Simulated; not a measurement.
# CdSe (P6_3mc): V_Cd, q = −2, part 2 of 2

How does the lattice of CdSe (P6_3mc) respond to V_Cd at charge −2, and which states lie at the filling edge? The model is a cell of 72 host atoms with 1 Cd taken out.

Plane-wave PAW DFT, r2SCAN; relaxation and single points of a defect supercell at fixed charge in a uniform background.

So far: Starting point; Relaxation, r2SCAN.

## (3) Single point

Level of this step: plane-wave PAW DFT, r2SCAN; single point of a charged defect supercell on the structure relaxed with r2SCAN; PAW set soft_1.

Defect states can disperse in a cell of this size, so the energy is taken again at a 2×2×2 shifted mesh, on the relaxed structure. This run also reports how far each state near the gap is spread.

The sampling is now a 2×2×2 shifted mesh.

qm2.point/input.yaml reads:

```yaml
crystal:
  checkpoint: "../qm2.relax.run"
  host: checkpoint
total_charge: -2
basis:
  ecutwfc: 500
  xc_grid: 2
hamiltonian:
  xc: r2scan
  pseudopotentials: { kind: paw, paw: { folder: soft_1 } }
kpoints:
  mp_grid: { grid: [2, 2, 2], shift: [0.5, 0.5, 0.5] }
scf:
  occupations: { method: fermi_dirac, width: 0.01 }
  max_iter: 100
output:
  forces: true
  eigenvalues: true
  charged_corrections:
    epsilon: [8.02, 8.02, 8.09]
    static_epsilon: [11.43, 11.43, 12.09]
    defect_position: [0.444444, 0.555556, 0.500029]
  eigenstates: { localisation: true }
  populations: true
checkpoint:
  read: "../qm2.relax.run"
  write: "../qm2.point.run"
  compress: false
  write_wavefunctions: false
  write_every: 100000
```

Run with:

```bash
$ dft run input.yaml --threads 6 --pin off --max-ram 37683MiB --backend cuda --events-out ev --progress --plain --runs-dir out
```

Numbers of over 12 decimals in the logs are rounded to 6 here.

The program printed:

```text
[...]
crystal.checkpoint: the structure is that of <dir>, a `relax` run, at its step 5: its result, under r2scan at a charge of -2 e; 71 atoms read, 0 with a starting moment; crystal.structure_sha256 for this input is
[...]
GPU FFT provider: cuFFT
GPU libraries: cuBLAS 13.8.2, cuFFT 12.4.0, cuSOLVER 12.3.4
Crystal: 71 atoms, lattice volume = 2079.577 Å³
Basis set: ecut = 500 eV, 52785 PW (Γ), exchange–correlation on 192×192×216 points (8 copies of the dense FFT grid, shifted against one another)
Bands: 767, of which v1, the nominal top of the filled ones, is band 639 counted from 1 (638 counted from 0)
Symmetry: 1 space group operations
[...]
k-points: 4 of 8 (time reversal used)
[...]
Stability of the state it starts from, as read at its close in the unpolarized treatment: not read negative (Ritz values of 1 − χ₀K, real part plus size of imaginary part, from 0.90 to 1.5, by its mixing steps under no symmetry)
[...]
GPU buffer pool allocated for 995328 grid points (all kernels)
[...]
SCF iter   7: F=-486639.790161 eV  HF=-486639.790161 eV  |F-HF|=8.03e-9  |Δ(HF+E_count)|=   1.10e-7  Δρ=1.19e-6  dr2=3.03e-8  dr2_τ=8.21e-10  ethr=7.82e-12  ⟨swp⟩=6.5  Hψ=11513  notcnv=0
SCF 1 converged in 7 iterations: F = -486639.790161 eV  dr2 = 3.03e-8
[...]
SCF converged after 7 iterations
Free energy (F): -486639.790161 eV
[...]
Internal energy: -486639.790161 eV  (E = F + TS)
E sigma→0 (E₀):  -486639.790161 eV
Fermi energy:    7.416227 eV
[...]
--- Forces (eV/Å), atoms counted from 1 ---
  atom   1  Cd     0.01847563    -0.01047417     0.01382928
  atom   2  Cd    -0.01887852     0.00533336     0.01252745
  [... 2 atoms left out ...]
  atom   5  Cd     0.01991760     0.00369359     0.00846277
  [... 4 atoms left out ...]
  atom  10  Cd    -0.01775660     0.00992103     0.01212559
  [... 1 atom left out ...]
  atom  12  Se    -0.02788827    -0.06424843     0.00339492
  [... 1 atom left out ...]
  atom  14  Cd    -0.01591825     0.01445143     0.01589561
  [... 19 atoms left out ...]
  atom  34  Cd    -0.01406217     0.00942552     0.01056778
  [... 1 atom left out ...]
  atom  36  Se    -0.02263297     0.00646351    -0.00389090
  [... 1 atom left out ...]
  atom  38  Se     0.00708531    -0.00504304    -0.02299798
  [... 2 atoms left out ...]
  atom  41  Cd    -0.01729309     0.01225797     0.00873308
  [... 1 atom left out ...]
  atom  43  Se     0.04288255     0.05615685     0.00500135
  [... 24 atoms left out ...]
  atom  68  Cd     0.00479509    -0.02180763     0.01002055
  [... 3 atoms left out ...]
  max |Σ_I F_I| component: 1.80e-2 eV/Å
[...]
F Makov-Payne    = n/a  (the rows are of the electrons' constant alone; dft place-levels tells what screens the charge)
[...]
--- Band table (eV) ---
[...]
[... further k-points left out ...]
--- Löwdin populations: 71 sites ---
  site symbol       q [e]
     0     Cd     18.7436
     1     Cd     18.7466
  [... 2 atoms left out ...]
     4     Cd     18.7578
  [... 4 atoms left out ...]
     9     Cd     18.7573
  [... 1 atom left out ...]
    11     Se     16.9937
  [... 1 atom left out ...]
    13     Cd     18.7552
  [... 19 atoms left out ...]
    33     Cd     18.7563
  [... 1 atom left out ...]
    35     Se     17.0025
  [... 1 atom left out ...]
    37     Se     17.0017
  [... 2 atoms left out ...]
    40     Cd     18.7573
  [... 1 atom left out ...]
    42     Se     16.9937
  [... 24 atoms left out ...]
    67     Cd     18.7578
  [... 3 atoms left out ...]
  spilling = 0.005034 (of n_electrons = 1278.000000)
```

Run time: 31 s. Hardware: 1 × NVIDIA H100 80GB HBM3 with 6 threads of AMD EPYC 7R13 (Zen 3), shared host; peak memory 6.1 GiB; 2.2 min of CPU time.

In the SCF lines HF is the Harris–Foulkes energy and dr2 the Hartree energy of the density residual, in eV; the loop may stop once dr2 is under the threshold and the program's other checks hold. Hψ counts applications of the Hamiltonian.

Under r2SCAN at a 2×2×2 shifted mesh the largest force component on this structure is 0.06 eV/Å.

States next to the filling edge at the first k-point, on the run's own zero (eigenstates.tsv). The participation number counts the atoms that a state is spread over, of 71; bands count from 0.

| spin | band | energy (eV) | occupation | participation | largest share on | share |
| --- | --- | --- | --- | --- | --- | --- |
| both | 633 | 6.045 | 2.00 | 38.5 | Se38 | 0.07 |
| both | 634 | 6.091 | 2.00 | 41.9 | Se43 | 0.06 |
| both | 635 | 6.130 | 2.00 | 39.2 | Se36 | 0.05 |
| both | 636 | 6.245 | 2.00 | 13.5 | Se12 | 0.21 |
| both | 637 | 6.397 | 2.00 | 9.3 | Se38 | 0.29 |
| both | 638 | 6.460 | 2.00 | 9.4 | Se36 | 0.27 |
| both | 639 | 8.755 | 0.00 | 69.2 | Cd17 | 0.02 |
| both | 640 | 9.278 | 0.00 | 58.5 | Cd17 | 0.03 |
| both | 641 | 9.361 | 0.00 | 58.1 | Cd1 | 0.03 |
| both | 642 | 9.566 | 0.00 | 64.4 | Cd48 | 0.02 |
| both | 643 | 9.702 | 0.00 | 60.0 | Cd25 | 0.03 |

Under r2SCAN at the first k-point of a 2×2×2 shifted mesh, the highest filled state is spread over 9 of 71 atoms, and the lowest empty one, 2.30 eV above it, is spread over 69 of 71 atoms.

Löwdin populations of the atoms near the centre, and their excess over far atoms of the same element, which can also hold differences between inequivalent host sites (the log counts sites from 0):

| atom | distance from the centre (Å) | electrons | excess |
| --- | --- | --- | --- |
| Se12 | 2.40 | 16.994 | -0.110 |
| Se43 | 2.41 | 16.994 | -0.110 |
| Se36 | 2.45 | 17.003 | -0.102 |
| Se38 | 2.46 | 17.002 | -0.102 |
| Cd41 | 4.19 | 18.757 | 0.013 |
| Cd10 | 4.19 | 18.757 | 0.013 |
| Cd5 | 4.21 | 18.758 | 0.014 |
| Cd68 | 4.22 | 18.758 | 0.014 |

From the caveats of place-levels on the r2SCAN run of this state at a 2×2×2 shifted mesh, each cut to its opening words:

- charge −2: it parts from the run at its places by a charge that spreads by about 3.1 Å along one vector (2 Å or more is wide), by its potential at epsilon [8.02, 8.02, [...]

## (4) Results

```json
{"charge": "−2", "total moment": "none, the run has no spin polarisation", "energy gained in the first finished relaxation of this state as set up": "1.15 eV, from the randomly displaced start", "largest displacement from the ideal sites": "0.25 Å", "atoms nearest to the centre": "Se 2.40, Se 2.41, Se 2.45, Se 2.46, Cd 4.19, Cd 4.19, Cd 4.21, Cd 4.22, Cd 4.22, Cd 4.22, Cd 4.23, Cd 4.23, Cd 4.23, Cd 4.23 Å", "highest filled state at the first k-point": "spread over 9 of 71 atoms", "lowest empty state at the first k-point": "2.30 eV above it, spread over 69 of 71 atoms"}
```

In words: At charge −2 the cell relaxes by 1.15 eV from its start (a figure that depends in part on that start) in its first finished relaxation; after the last one (r2SCAN) atoms stand up to 0.25 Å from the ideal sites; at the first k-point the highest filled state is spread over 9 of 71 atoms and the lowest empty one lies 2.30 eV above it. place-levels (r2SCAN) holds charge −2 at 0 μB, and puts (−1/−2) at 0.42 eV above the valence top, with a gap of 1.10 eV. The energy fell by 1.146 eV from the randomly displaced start; against the sites as typed, Se12 ends farthest off, by 0.25 Å, once the mean shift is taken out. Against a neutral run at the same places, place-levels reads the difference in charge as wide (3.14 Å where it is widest against the cell, wide from 1.95 Å); the carrier so read can be that of either run. Keep in mind: r2SCAN makes the gap too small and tends to spread out bound carriers; spin–orbit coupling, which can matter with heavy atoms, is left out.

[Logs are printed without paths, hosts, clocks, repeated set-up lines and the standing remarks that a program may print on its own settings, such as how far it seeks lower states.]

[Hosts, paths, dates, database ids (printed as entryN), source tags and the programs' standing remarks are cut or masked in the printed files.]

[A defect's name tells the site on which it was built; relaxed atoms can leave that site.]

[For some hosts the program warned that the k-mesh of the response run may be too coarse for force constants and the static dielectric constant; such warnings are not shown here.]
